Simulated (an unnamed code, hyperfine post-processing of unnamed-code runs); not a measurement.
# Fermi-contact shifts in BaNiF4, part 2 of 2

Wanted: contact shifts and dipolar anisotropies of 19F and 137Ba in paramagnetic BaNiF4 at 298 K.

DFT, r2SCAN, plane-wave PAW, default files, collinear spin, scalar-relativistic.

So far. Step 2 (The ferromagnetic state): Spin density in the bc plane of the conventional cell at fractional x = 0.000, with atoms of Ba and Ni and F within 0.2 Å of it.

## (3) Spin flips

Above the ordering point the moments are not free: their couplings set the Weiss constant, which scales every shift. Reversing one ion measures these couplings, and shows at once how much of each shift that ion sends.

input.yaml reads:

```yaml
crystal:
  lattice:
    - [2.07955, -7.246, 0.0]
    - [2.07955, 7.246, 0.0]
    - [0.0, 0.0, 5.8078]
  atoms:
    - { symbol: Ba, position: [0.1447825364, 0.8552174636, 0.2562640118] }
    - { symbol: Ba, position: [0.8552174636, 0.1447825364, 0.7562640118] }
    - { symbol: Ni, position: [0.4119644746, 0.5880355254, 0.2186858181], spin: -1.7 }
    - { symbol: Ni, position: [0.5880355254, 0.4119644746, 0.7186858181], spin: 1.7 }
    - { symbol: F, position: [0.9206723559, 0.0793276441, 0.2137548669] }
    - { symbol: F, position: [0.0793276441, 0.9206723559, 0.7137548669] }
    - { symbol: F, position: [0.5261628159, 0.4738371841, 0.4046419788] }
    - { symbol: F, position: [0.4738371841, 0.5261628159, 0.9046419788] }
    - { symbol: F, position: [0.3324998094, 0.6675001906, 0.4892725525] }
    - { symbol: F, position: [0.6675001906, 0.3324998094, 0.9892725525] }
    - { symbol: F, position: [0.3017574241, 0.6982425759, 0.0202107719] }
    - { symbol: F, position: [0.6982425759, 0.3017574241, 0.5202107719] }
magnetization:
  spin_polarized: true
kpoints:
  mp_grid: { grid: [6, 6, 4] }
scf:
  lower_state_search: "off"
  occupations: { method: fermi_dirac, width: 0.02 }
hamiltonian:
  xc: r2scan
output:
  efg:
    contact_densities: true
    quadrupole_moments_barn: { Ba: 0.236, Ni: 0.162 }
  forces: false
```

The run is started by

```console
> dft run input.yaml --threads 4 --pin off --max-ram 8192MiB --backend cpu --events-out ev --progress --plain --runs-dir out
```

What it wrote:

```text
[a pick of lines, long numbers rounded; other set-up, energy and force rows are left out]
[...]
atom   1  Ba V_zz =   +13.205119   η = 0.2847   by run symmetry: allowed   C_q = +75.3544 MHz
[...]
atom   2  Ba V_zz =   +13.205118   η = 0.2847   by run symmetry: allowed   C_q = +75.3544 MHz
[...]
atom   3  Ni V_zz =    +4.168329   η = 0.2979   by run symmetry: allowed   C_q = +16.3279 MHz
[...]
atom   4  Ni V_zz =    +4.168329   η = 0.2979   by run symmetry: allowed   C_q = +16.3279 MHz
[...]
atom   5  F  V_zz =    +9.364102   η = 0.0911   by run symmetry: allowed
[...]
atom   6  F  V_zz =    +9.364102   η = 0.0911   by run symmetry: allowed
[...]
atom   7  F  V_zz =    +9.048882   η = 0.2022   by run symmetry: allowed
[...]
atom   8  F  V_zz =    +9.048882   η = 0.2022   by run symmetry: allowed
[...]
atom   9  F  V_zz =    +6.366131   η = 0.1036   by run symmetry: allowed
[...]
atom  10  F  V_zz =    +6.366130   η = 0.1036   by run symmetry: allowed
[...]
atom  11  F  V_zz =    +5.673533   η = 0.0544   by run symmetry: allowed
[...]
atom  12  F  V_zz =    +5.673533   η = 0.0544   by run symmetry: allowed
[...]
```

The job ended after 2.2 min (4 threads of Arm Neoverse V2, shared host; peak memory 1.8 GiB; 8.7 min of CPU time).

The parallel state has -30113.1487 eV at zero smearing. Each flip reverses one ion with all its periodic images. It gives an energy and, by half the change of the contact field, the share of that set of ions in each shift at 298 K (ppm; atoms of one site can get unlike shares):

| atom reversed | energy (eV) | change (meV) | F(1) | F(2) | F(3) | F(4) | Ba |
| --- | --- | --- | --- | --- | --- | --- | --- |
| Ni3 | -30113.1821 | -33.4 | 144 / 19900 | 10000 / 10300 | 89 / 9460 | 257 / 9030 | -606 / -307 |

In mean-field theory Θ = ΔE (S + 1) / (6 S k_B): Θ = -129 K. Couplings between an ion and its own images are missing, and in this cell images lie no farther than 1.2 times the shortest distance between magnetic ions, so couplings that may matter are lost and this Θ is not relied on. Θ = 0 is used for the shifts.

## (4) The ladder of functionals

Spin transfer to the ligands hangs on how far the functional delocalises the open shell, so other levels show how much the fields depend on it.

Contact fields (T) with all moments parallel; times on 4 threads of Arm Neoverse V2, shared host. PBE0 ran on a 4×4×3 mesh, against 6×6×4 for the first row. Each level takes the cutoff that its files ask for.

| level | moment (μB) | time | F(1) | F(2) | F(3) | F(4) | Ba |
| --- | --- | --- | --- | --- | --- | --- | --- |
| r2SCAN | 4.00 | 1.9 min | 6.67 | 6.77 | 3.18 | 3.09 | -0.304 |
| PBEsol +U Ni 6.2 eV | 4.00 | 49 s | 5.27 | 5.60 | 2.51 | 2.46 | -0.168 |
| LDA +U Ni 4 eV | 4.00 | 41 s | 5.91 | 6.11 | 2.70 | 2.62 | -0.293 |
| PBE0 | 4.00 | 2.9 min | 6.01 | 6.29 | 2.98 | 2.89 | -0.206 |

## (5) From fields to shifts

The shift is δ = B · g μB (S + 1) / (3 k_B (T − Θ)) with g = 2; at 298 K and Θ = 0 K one tesla gives 3005 ppm. The anisotropy is a sum over point dipoles on the Ni ions, scaled alike; on atoms bound to Ni, spin in their own p shell adds an anisotropy that this leaves out.

| site | nucleus | δ_iso (ppm) | with the calculated Θ | reduced anisotropy (ppm) | asymmetry |
| --- | --- | --- | --- | --- | --- |
| F(1) | 19F | 20000 | 14000 | 2350 | 0.05 |
| F(2) | 19F | 20300 | 14200 | 2360 | 0.04 |
| F(3) | 19F | 9550 | 6660 | 1460 | 0.10 |
| F(4) | 19F | 9290 | 6480 | 1530 | 0.02 |
| Ba | 137Ba | -913 | -636 | 104 | 0.83 |

The reduced anisotropy is δ_zz − δ_iso, with zz the principal value farthest from δ_iso. The Weiss constant adds its own doubt: exchange couplings from semilocal functionals can miss even their sign, and a Θ lower by 100 K would lower every shift by 25 %.

## (6) What came out

| Quantity | Value |
| --- | --- |
| spin of Ni | 1.00 |
| Weiss constant, mean field (rough, not used) | -129 K |
| 19F contact shift at 298 K, Θ = 0 K | 20000, 20300, 9550, 9290 ppm |
| 137Ba contact shift at 298 K, Θ = 0 K | -913 ppm |

In words: At 298 K the Ni moments shift 19F on F(1) by 20000 ppm, 19F on F(2) by 20300 ppm, 19F on F(3) by 9550 ppm, 19F on F(4) by 9290 ppm and 137Ba on Ba by -913 ppm, scaled with a pure Curie law. No measured Weiss constant is at hand, and the one from single flips is too rough to scale with, so the shifts are given for a pure Curie law; each 30 K of Θ would move them by about 10 %. The calculated Θ of -129 K would multiply them by 0.70. Over the levels shown that keep the moment, the field at F(1) runs from 5.27 T (PBEsol +U Ni 6.2 eV) to 6.67 T (r2SCAN). 2 further runs of this session (trial settings, or flips that did not finish) are not shown. All this holds only well above the ordering temperature and the strongest exchange, neither of which is computed. The orbital (chemical) shift and the pseudocontact shift from g anisotropy are not included. g = 2 is used; Ni²⁺ has g near 2.2, which would raise the shifts by about a tenth. For anions bound to the magnetic ion the point-dipole anisotropy lacks the spin in their own p orbitals, and their lines are broad and relax fast. On F(3) and F(4) total and valence fields differ by over a quarter of the total (by up to 0.28 times the total); that core part hangs on the functional and on the program's treatment of the cores, and where it exceeds the total neither size nor sign of the shift is settled. The dipole sum is for a spherical crystallite; bulk susceptibility, which broadens real lines, and quadrupolar couplings are left out.

[Logs are printed without paths, hosts, clocks, repeated set-up lines and the standing remarks that a program may print on its own settings, such as how far it seeks lower states.]

[Hosts, paths, dates, database ids (printed as entryN), source tags and the programs' standing remarks are cut or masked in the printed files.]
